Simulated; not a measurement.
## Forces in rapidly quenched Cu37Al22Si42 (at. %) (79 atoms) up the ladder of functionals

What does exact exchange change in rapidly quenched Cu37Al22Si42 (at. %) (79 atoms)?

Calculated with an electronic-structure code; Kohn-Sham DFT, PBE, PAW (set soft_2), plane waves.

Most raw output is cut from this account.

In doubt: the hybrid run may have settled on a false gap or state (step 3), so the values of those runs are not to be relied on; a hybrid run on one k-point (step 3), which bears on gaps, levels and energies.

### Step 1. The structure

The cell holds 79 atoms: 29 Cu, 17 Al and 33 Si. Cell: a = 10.866 Å, b = 10.866 Å, c = 10.866 Å, α = 90.0°, β = 90.0°, γ = 90.0°. 79 atoms (29 Cu, 17 Al, 33 Si) placed at random at 4.03 g/cm³, melted at 2000 K for 10 ps at fixed volume with the MEAM Al-Si-Mg-Cu-Fe potential (Jelinek et al., Phys. Rev. B 85, 245102 (2012)). Quenched from 1600 K to 300 K at 50 K/ps and zero pressure, held 5 ps, then minimised at fixed cell.

Limits known from the start: The quench rate of 50 K/ps is orders of magnitude faster than experiment, which tends to freeze in extra defects. The starting topology of bonds comes from the classical model, and needn't be the one that DFT or experiment would give. The Brillouin zone is sampled at Γ only, in a cell whose shortest periodic width is 11 Å.

### Step 2. Plane-wave single point

The first run fixes the reference, at a cutoff of 420 eV.

The input, input.yaml:

```yaml
crystal:
  lattice:
    - [10.86632, 0.0, 0.0]
    - [0.0, 10.86632, 0.0]
    - [0.0, 0.0, 10.86632]
  atoms:
    - { symbol: Cu, position: [0.47875, 0.6981, 0.60664] }
    - { symbol: Cu, position: [0.58969, 0.01198, 0.62821] }
    - { symbol: Cu, position: [0.15344, 0.57794, 0.56618] }
    - { symbol: Cu, position: [0.57602, 0.22591, 0.88556] }
    - { symbol: Cu, position: [0.42804, 0.40341, 0.8387] }
    - { symbol: Cu, position: [0.89673, 0.33915, 0.8636] }
    - { symbol: Cu, position: [0.25506, 0.77021, 0.63918] }
    - { symbol: Cu, position: [0.24631, 0.086, 0.67107] }
[... 67 atom lines left out ...]
    - { symbol: Si, position: [0.57815, 0.53499, 0.72016] }
    - { symbol: Si, position: [0.77219, 0.39692, 0.15934] }
    - { symbol: Si, position: [0.58373, 0.90749, 0.06392] }
    - { symbol: Si, position: [0.2338, 0.50398, 0.37647] }
kpoints:
  mp_grid: { grid: [1, 1, 1] }
hamiltonian:
  xc: pbe
scf:
  occupations: { method: gaussian, width: 0.025 }
output:
  forces: true
  stress: true
  populations: true
  dos:
    method: { smearing: { sigma: 0.08 } }
    de: 0.1
    projected: { site_lists: { Al: [Al], Cu: [Cu], Si: [Si] } }
  eigenvalues: true
  write_density: true
  write_potential: true
  volumetric_format: npy
```

Command:

```sh
$ dft run input.yaml --threads 4 --pin off --max-ram 8192MiB --backend cpu --events-out ev --progress --plain --runs-dir out
```

It took 24 s on 4 threads of AMD EPYC 7B13 (Zen 3), shared host; peak memory 1.9 GiB.

Numbers from this run:

* free energy: -222222.7701 eV
* free energy per atom: -2812.9465 eV/atom
* SCF cycles: 11
* pressure: -2.474 GPa
* r.m.s. force component: 0.5119 eV/Å
* longest force: 2.849 eV/Å
* Fermi energy: 9.922 eV
* levels partly filled by over 2 per cent: 2
* spilling of the projection: 0.008052

The r.m.s. force component of 0.51 eV/Å and the pressure of -2.5 GPa set the scale for the differences below.

### Step 3. Functional HSE06

HSE06 mixes in a quarter of exact exchange at short range, which counters self-interaction, at a higher cost.

This step: Kohn-Sham DFT, HSE06, PAW (set soft_2), plane waves.

Edit input.yaml of step 2 so:

```diff
@@ -10,3 +10,3 @@
 hamiltonian:
-  xc: pbe
+  xc: hse06
 scf:
@@ -22,4 +22 @@
   eigenvalues: true
-  write_density: true
-  write_potential: true
-  volumetric_format: npy
```

Elapsed: 13 min, on 4 threads; peak memory 4.6 GiB.

The program notes that the gap may close elsewhere in the zone, the gap was narrow in the semilocal warm-up, the stability of the SCF solution was not settled, the exchange threshold is loose for the stress and the SCF threshold is loose for the stress.

Forces differ from the reference by 83 meV/Å r.m.s., 16 % of their size; the pressure by -0.93 GPa. It took 13 min and 78 cycles; the reference's time can't be set against it, since the two runs asked for unlike analyses.

Read from the output:

```yaml
free_energy: -222210.6175 eV
free_energy_per_atom: -2812.7926 eV/atom
scf_cycles: 78
pressure: -3.403 GPa
r_m_s_force_component: 0.5362 eV/Å
longest_force: 2.961 eV/Å
fermi_energy: 9.829 eV
spacing_of_highest_filled_and_lowest_empty_level: 0.1941 eV
spilling_of_the_projection: 0.007596
```

Length of the force by element:

| element | coordination | atoms | mean length of the force (eV/Å) | spread | least | most |
| --- | --- | --- | --- | --- | --- | --- |
| Al | all | 17 | 0.747 | 0.406 | 0.224 | 1.55 |
| Cu | all | 29 | 0.647 | 0.465 | 0.0981 | 2.13 |
| Si | all | 33 | 0.892 | 0.583 | 0.212 | 2.96 |

Löwdin charges by element (they lack the spilled electrons, 0.071 e an atom on average):

| element | coordination | atoms | mean charge (e) | spread | least | most |
| --- | --- | --- | --- | --- | --- | --- |
| Al | all | 17 | -0.0526 | 0.109 | -0.240 | 0.160 |
| Cu | all | 29 | 0.579 | 0.0444 | 0.488 | 0.689 |
| Si | all | 33 | -0.312 | 0.0925 | -0.494 | -0.140 |

Density of states as counts of states in windows of 1 eV (from the Fermi level), total and the larger projections:

| from (eV) | to (eV) | total | Cu d | Si p | Al p | Si s | Cu s |
| --- | --- | --- | --- | --- | --- | --- | --- |
| -10 | -9 | 12.2 | 1.0 | 2.3 | 1.5 | 5.2 | 1.0 |
| -9 | -8 | 17.0 | 2.8 | 3.3 | 1.4 | 7.1 | 1.0 |
| -8 | -7 | 15.4 | 4.0 | 3.5 | 1.8 | 3.7 | 0.8 |
| -7 | -6 | 50.6 | 28.4 | 12.5 | 3.3 | 1.7 | 2.3 |
| -6 | -5 | 142.6 | 121.2 | 11.9 | 4.0 | 1.5 | 1.8 |
| -5 | -4 | 118.4 | 98.6 | 9.2 | 4.3 | 2.6 | 1.6 |
| -4 | -3 | 43.5 | 18.2 | 12.5 | 5.2 | 3.0 | 2.0 |
| -3 | -2 | 15.8 | 3.6 | 6.4 | 2.3 | 1.1 | 1.2 |
| -2 | -1 | 21.9 | 2.5 | 10.9 | 3.1 | 2.3 | 1.0 |
| -1 | 0 | 26.8 | 2.1 | 13.6 | 3.7 | 2.9 | 1.2 |
| 0 | 1 | 30.1 | 1.8 | 13.8 | 5.0 | 2.7 | 2.0 |
| 1 | 2 | 32.0 | 1.3 | 13.2 | 6.2 | 2.5 | 2.5 |
| 2 | 3 | 33.9 | 1.0 | 12.0 | 6.8 | 2.6 | 3.4 |
| 3 | 4 | 29.3 | 0.6 | 10.1 | 5.2 | 1.7 | 3.3 |

The curve was stored every 0.10 eV, coarse against its broadening of 0.08 eV, so these counts are rough.

Between -26 and -10 eV lie 38 more states.

The stored curve holds about 502 of the 734 electrons; the rest, give or take the few that broadening carries across the Fermi level, lie in deeper levels below its range.

The levels nearest the highest filled one (over half full), pooled over k-points and spins:

| level less the highest filled one (eV) | occupation |
| --- | --- |
| -0.346 | 2 |
| -0.296 | 2 |
| -0.191 | 2 |
| -0.112 | 2 |
| -0.0566 | 2 |
| 0 | 2 |
| 0.194 | 0 |
| 0.238 | 0 |
| 0.305 | 0 |
| 0.349 | 0 |
| 0.404 | 0 |
| 0.504 | 0 |

### Step 4. Functional r2SCAN (500 eV)

The meta-GGA r2SCAN uses the kinetic energy density as well as the density and its gradient. Besides, the cutoff goes from 420 to 500 eV.

This step: Kohn-Sham DFT, r2SCAN, PAW (set soft_2), plane waves.

Edit input.yaml of step 3 so:

```diff
@@ -10,3 +10,3 @@
 hamiltonian:
-  xc: hse06
+  xc: r2scan
 scf:
```

Wall time 55 s (4 threads); peak memory 3.6 GiB.

Forces differ from the reference by 70 meV/Å r.m.s., 14 % of their size; the pressure by -2.5 GPa. It took 55 s and 17 cycles; the reference's time can't be set against it, since the two runs asked for unlike analyses.

### Step 5. Functional LDA

LDA has no gradient correction and tends to overbind.

This step: Kohn-Sham DFT, LDA, PAW (set soft_2), plane waves.

Edit input.yaml of step 4 so:

```diff
@@ -10,3 +10,3 @@
 hamiltonian:
-  xc: r2scan
+  xc: lda
 scf:
```

The job ended after 20 s (4 threads; peak memory 1.8 GiB).

Forces differ from the reference by 97 meV/Å r.m.s., 19 % of their size; the pressure by -5.5 GPa.

### Step 6. Functional PBEsol

PBEsol restores the gradient expansion of exchange for slowly varying densities and usually gives shorter bonds in solids than PBE.

This step: Kohn-Sham DFT, PBEsol, PAW (set soft_2), plane waves.

Edit input.yaml of step 5 so:

```diff
@@ -10,3 +10,3 @@
 hamiltonian:
-  xc: lda
+  xc: pbesol
 scf:
```

Elapsed: 23 s, on 4 threads; peak memory 2 GiB; 77 s of CPU time.

Forces differ from the reference by 50 meV/Å r.m.s., 9.8 % of their size; the pressure by -3.3 GPa.

### Step 7. A changed input

The input is spoilt on purpose; the run shows how that looks.

This step: Kohn-Sham DFT, PBE, PAW (set soft_2), plane waves.

input.yaml, the sections that differ from step 6:

```yaml
hamiltonian:
  xc: pbe
scf:
  occupations: { method: gaussian, width: 0.025 }
  max_iter: 60
output:
  forces: true
basis:
  ecutrho_ratio: 1
# crystal, kpoints: as in step 6
```

Elapsed: 20 s, on 4 threads; peak memory 1.6 GiB.

The program notes that the cutoff lies under the one recommended for these potentials.

The run converged on the changed input; its numbers don't describe the system as set up.

The change made on purpose: basis.ecutrho_ratio = 1.

How far it lies from the reference, the plane-wave single point:

```
r.m.s. difference of force components : 386 meV/Å
longest difference of force vectors   : 1999 meV/Å
force difference over r.m.s. force    : 75.41 %
```

### Step 8. All settings compared

Differences are against the plane-wave reference (Kohn-Sham DFT, PBE, PAW (set soft_2), plane waves), whose r.m.s. force component is 0.512 eV/Å. Times are for 4 threads of AMD EPYC 7B13 (Zen 3), shared host. The reference's time includes grids, which some other runs skip.

| run | Δ force, r.m.s. (meV/Å) | share of r.m.s. force (%) | Δ pressure (GPa) | cycles | time | host memory (GiB) |
| --- | --- | --- | --- | --- | --- | --- |
| reference | - | - | - | 11 | 24 s | 1.9 |
| functional HSE06 | 82.9 | 16.2 | -0.929 | 78 | 13 min | 4.6 |
| functional r2SCAN (500 eV) | 69.7 | 13.6 | -2.49 | 17 | 55 s | 3.6 |
| functional LDA | 96.7 | 18.9 | -5.53 | 11 | 20 s | 1.8 |
| functional PBEsol | 50.0 | 9.77 | -3.32 | 11 | 23 s | 2.0 |

### Step 9. What the reference run shows

The comparisons rest on this run, so its electronic structure is set out here.

Length of the force by element:

| element | coordination | atoms | mean length of the force (eV/Å) | spread | least | most |
| --- | --- | --- | --- | --- | --- | --- |
| Al | all | 17 | 0.756 | 0.433 | 0.131 | 1.62 |
| Cu | all | 29 | 0.646 | 0.468 | 0.13 | 2.15 |
| Si | all | 33 | 0.771 | 0.580 | 0.171 | 2.85 |

Löwdin charges by element (they lack the spilled electrons, 0.075 e an atom on average):

| element | coordination | atoms | mean charge (e) | spread | least | most |
| --- | --- | --- | --- | --- | --- | --- |
| Al | all | 17 | -0.0708 | 0.105 | -0.260 | 0.126 |
| Cu | all | 29 | 0.601 | 0.0485 | 0.497 | 0.726 |
| Si | all | 33 | -0.312 | 0.0854 | -0.491 | -0.147 |

States in the cell by windows of 1 eV, zero at the Fermi level; the larger projections on atomic orbitals stand beside the total:

| from (eV) | to (eV) | total | Cu d | Si p | Al p | Si s | Cu s | Al s |
| --- | --- | --- | --- | --- | --- | --- | --- | --- |
| -14 | -13 | 0.0 | 0.0 | 0.0 | 0.0 | 0.0 | 0.0 | 0.0 |
| -13 | -12 | 1.3 | 0.0 | 0.1 | 0.0 | 0.7 | 0.5 | 0.1 |
| -12 | -11 | 5.0 | 0.0 | 0.7 | 0.3 | 2.6 | 1.0 | 0.4 |
| -11 | -10 | 11.5 | 0.2 | 2.0 | 1.2 | 5.5 | 1.8 | 0.8 |
| -10 | -9 | 16.6 | 0.5 | 3.2 | 2.1 | 7.7 | 1.8 | 1.1 |
| -9 | -8 | 14.4 | 0.8 | 2.9 | 1.8 | 6.2 | 1.4 | 1.3 |
| -8 | -7 | 18.4 | 2.2 | 3.8 | 1.7 | 8.1 | 1.3 | 1.3 |
| -7 | -6 | 16.5 | 3.0 | 4.2 | 2.1 | 4.3 | 1.1 | 1.8 |
| -6 | -5 | 40.7 | 13.4 | 14.8 | 4.1 | 2.3 | 3.1 | 2.7 |
| -5 | -4 | 110.9 | 83.4 | 15.9 | 5.0 | 1.7 | 2.3 | 2.0 |
| -4 | -3 | 152.9 | 131.7 | 9.8 | 5.0 | 2.2 | 1.8 | 1.4 |
| -3 | -2 | 59.8 | 37.4 | 10.7 | 4.4 | 2.7 | 2.0 | 1.7 |
| -2 | -1 | 20.4 | 4.7 | 8.5 | 2.5 | 2.0 | 1.0 | 0.9 |
| -1 | 0 | 35.4 | 4.3 | 16.9 | 4.7 | 3.7 | 1.7 | 2.0 |
| 0 | 1 | 38.6 | 3.0 | 17.0 | 6.4 | 3.2 | 2.7 | 2.7 |
| 1 | 2 | 35.3 | 1.7 | 13.6 | 6.7 | 2.7 | 3.2 | 2.7 |
| 2 | 3 | 36.3 | 1.2 | 12.9 | 6.8 | 2.6 | 3.7 | 2.4 |
| 3 | 4 | 30.4 | 0.7 | 10.2 | 5.3 | 1.5 | 3.3 | 1.5 |

The curve was stored every 0.10 eV, coarse against its broadening of 0.08 eV, so these counts are rough.

The stored curve holds about 504 of the 734 electrons; the rest, give or take the few that broadening carries across the Fermi level, lie in deeper levels below its range.

The levels nearest the highest filled one (over half full), pooled over k-points and spins:

| level less the highest filled one (eV) | occupation |
| --- | --- |
| -0.289 | 2 |
| -0.245 | 2 |
| -0.146 | 2 |
| -0.101 | 2 |
| -0.0542 | 2 |
| 0 | 1.52 |
| 0.0261 | 0.442 |
| 0.0492 | 0.038 |
| 0.0961 | 0 |
| 0.134 | 0 |
| 0.178 | 0 |
| 0.267 | 0 |

Electrostatic potential energy in the ac plane at fractional y = 0.093, with atoms of Cu and Al and Si within 0.2 Å of it. With pseudopotentials it is smooth inside the atoms' cores, unlike the true potential.

Ten even steps from '0' (-46 eV) to '9' (13 eV), each cell a mean:
```
9998510268984114899999999999999
9999876789998778999999987789999
9999999999999999999999866767999
9999999999999888999999767867899
8889999999997545899999866667999
8789998889985102689999987789999
8889985225886213689999877899999
9999961002788767888998521479999
9999973004899999987887300169999
9999997668888899988898511379999
9999999999732379999999877899999
9999999998400048999999999999999
8999998898510169999999999999987
5899998899876789999999999999854
6899999999988999999999988999865
8999999998656899999999755789988
9998889985101589999998300279999
9876578984000489999997200169999
9864368997424799999998633589999
9986678999888999999999888899999
9998889999999999999999999999999
9999887899998778999999999999999
9998632379984114799999999999999
9998400048872001699999999999999
```
Columns run along a (10.9 Å; values clipped at the 3rd and 97th percentile), rows up along c (10.9 Å). Atoms in or near the plane, at fractional coordinates: Cu at (0.25, 0.67), Cu at (0.39, 0.50), Al at (0.80, 0.85), Si at (0.44, 0.01), Si at (0.77, 0.63), Si at (0.36, 0.28), Si at (0.20, 0.00), Si at (0.77, 0.28).

Valence density in the ac plane at fractional y = 0.093, with atoms of Cu and Al and Si within 0.2 Å of it. It is the smooth field of the valence electrons, not physical close to the nuclei.

Ten steps, logarithmic in the rise over the least value, from '_' (0 e/Å³) to '@' (42 e/Å³), each cell a mean:
```
______......__......__....____....____________________________
________........__________......______________________________
______________________________________________________________
______________________________________________________________
......__________________..........____________________________
..::....____........__....____....____________......__________
......____..--**++--........__......________..........________
__________::**@@@@++::................................________
__________..++%%##==..__________..............______..________
____________..::::..........______....................________
__________________..::==**==::______________........__________
__________________..==%%@@%%--..________________..____________
..________________..--**%%**--..__________________________....
::..________________..::--::..__________________________..::--
::..________________......____________________....______..::--
..________________..........________________..........____....
__........________..______..________________..____....________
__..........____....______..________________..____....________
__............____..........________________..........________
____........________________________________........__________
________....__________________________________________________
________........__________....________________________________
________..........____....____....____________________________
______....______..........____....____________________________
```
Columns run along a (10.9 Å), rows up along c (10.9 Å). Atoms in or near the plane, at fractional coordinates: Cu at (0.25, 0.67), Cu at (0.39, 0.50), Al at (0.80, 0.85), Si at (0.44, 0.01), Si at (0.77, 0.63), Si at (0.36, 0.28), Si at (0.20, 0.00), Si at (0.77, 0.28).

Mean Löwdin charges: Al -0.07, Cu +0.60, Si -0.31 e (they miss 0.81 % of the electrons, so they add up to more than the cell's charge). Within 0.4 eV of the Fermi level the largest share is Si p (50 % of the projected weight).

### Step 10. Structure statistics

Bonds and neighbours are counted at the geometry of the runs.

Density 4.18 g/cm³, 16.24 Å³ an atom.

g(r), total and by pair (bins of 0.2 Å):

| r (Å) | total | Si-Si | Si-Cu | Si-Al | Cu-Cu | Cu-Al | Al-Al |
| --- | --- | --- | --- | --- | --- | --- | --- |
| 2.00 | 0.04 | 0.00 | 0.12 | 0.00 | 0.00 | 0.00 | 0.00 |
| 2.20 | 0.26 | 0.00 | 0.86 | 0.00 | 0.00 | 0.00 | 0.00 |
| 2.40 | 1.91 | 0.00 | 4.39 | 1.71 | 1.86 | 0.00 | 0.00 |
| 2.60 | 2.23 | 1.48 | 3.86 | 0.80 | 1.94 | 2.25 | 0.49 |
| 2.80 | 2.21 | 3.28 | 0.90 | 1.89 | 0.78 | 3.90 | 6.68 |
| 3.00 | 0.82 | 1.13 | 0.24 | 0.62 | 0.27 | 0.70 | 6.32 |
| 3.20 | 0.67 | 1.20 | 0.56 | 0.28 | 0.47 | 0.61 | 1.77 |
| 3.40 | 0.84 | 1.54 | 0.83 | 0.40 | 1.03 | 0.27 | 1.54 |
| 3.60 | 0.83 | 1.15 | 0.99 | 0.56 | 0.84 | 0.72 | 0.00 |
| 3.80 | 0.81 | 0.97 | 0.81 | 0.38 | 1.34 | 0.51 | 1.45 |
| 4.00 | 0.91 | 1.18 | 0.90 | 1.02 | 1.20 | 0.40 | 0.44 |
| 4.20 | 0.87 | 0.75 | 1.06 | 0.56 | 0.97 | 0.94 | 0.81 |
| 4.40 | 0.97 | 1.07 | 1.23 | 0.94 | 0.68 | 0.64 | 0.90 |
| 4.60 | 1.09 | 0.62 | 1.07 | 1.07 | 1.54 | 1.38 | 0.83 |
| 4.80 | 1.03 | 0.77 | 0.92 | 0.95 | 1.31 | 1.30 | 1.22 |
| 5.00 | 1.07 | 0.75 | 0.73 | 1.46 | 1.27 | 1.45 | 1.27 |
| 5.20 | 1.15 | 1.25 | 1.05 | 1.25 | 1.35 | 1.03 | 0.77 |

A closer look about Si52, which bears the longest force: 12 atoms, nearest first, numbered in the order of the input, with positions taken from that point.

| atom | x | y | z | distance (Å) | Löwdin charge (e) | Fx | Fy | Fz (eV/Å) |
| --- | --- | --- | --- | --- | --- | --- | --- | --- |
| Si52 | 0.00 | 0.00 | 0.00 | 0.00 | -0.42 | 2.56 | 1.25 | -0.15 |
| Cu2 | -1.97 | -0.71 | -0.07 | 2.10 | 0.67 | -1.96 | 0.27 | -0.85 |
| Al38 | 0.33 | 0.35 | 2.32 | 2.37 | -0.26 | 0.69 | 0.67 | 1.07 |
| Al40 | -0.48 | 1.46 | -1.87 | 2.42 | 0.13 | -1.02 | 0.33 | -0.10 |
| Al32 | 0.51 | -1.30 | -1.99 | 2.43 | 0.01 | 0.53 | -0.69 | -0.54 |
| Al41 | 0.82 | -2.23 | 0.66 | 2.46 | 0.13 | 0.31 | -0.47 | -0.23 |
| Al44 | -0.64 | 2.54 | 0.63 | 2.69 | 0.07 | -0.15 | 0.10 | 0.79 |
| Cu15 | 2.21 | 0.84 | -2.38 | 3.36 | 0.52 | 0.04 | -0.23 | 0.19 |
| Cu9 | 2.93 | 1.04 | 1.36 | 3.40 | 0.58 | -0.15 | -0.04 | -0.24 |
| Cu16 | -0.60 | -2.00 | 2.81 | 3.50 | 0.60 | 0.67 | 0.09 | 0.22 |
| Si70 | -2.14 | -2.60 | 1.04 | 3.52 | -0.33 | 0.15 | -0.45 | 1.05 |
| Si64 | -2.41 | -1.28 | -2.26 | 3.54 | -0.35 | -0.52 | -0.75 | -1.00 |

### Step 11. Results

```json
{
  "free energy per atom": "-2812.9465 eV/atom",
  "pressure": "-2.474 GPa",
  "r.m.s. force component": "0.5119 eV/Å",
  "wall time of the 6 DFT runs": "15 min"
}
```

Changes of model move the forces as follows: functional PBEsol (9.8 %), functional r2SCAN (500 eV) (14 %) and functional LDA (19 %). The doubt told above concerns functional HSE06 (16 %).

2 levels are partly filled, by over 2 % (at Γ alone): at this level the cell shows no clear gap. Levels of broken or missing bonds inside a gap of the host would look the same.

What to keep in mind: The geometry was minimised with a classical potential after classical dynamics and isn't relaxed at this level: its force components are 0.51 eV/Å r.m.s. The pressure of -2.5 GPa belongs to a cell and atoms that aren't relaxed at this level.

[Logs are printed without paths, hosts, clocks, repeated set-up lines and the standing remarks that a program may print on its own settings, such as how far it seeks lower states.]

[Hosts, paths, dates, database ids (printed as entryN), source tags and the programs' standing remarks are cut or masked in the printed files.]
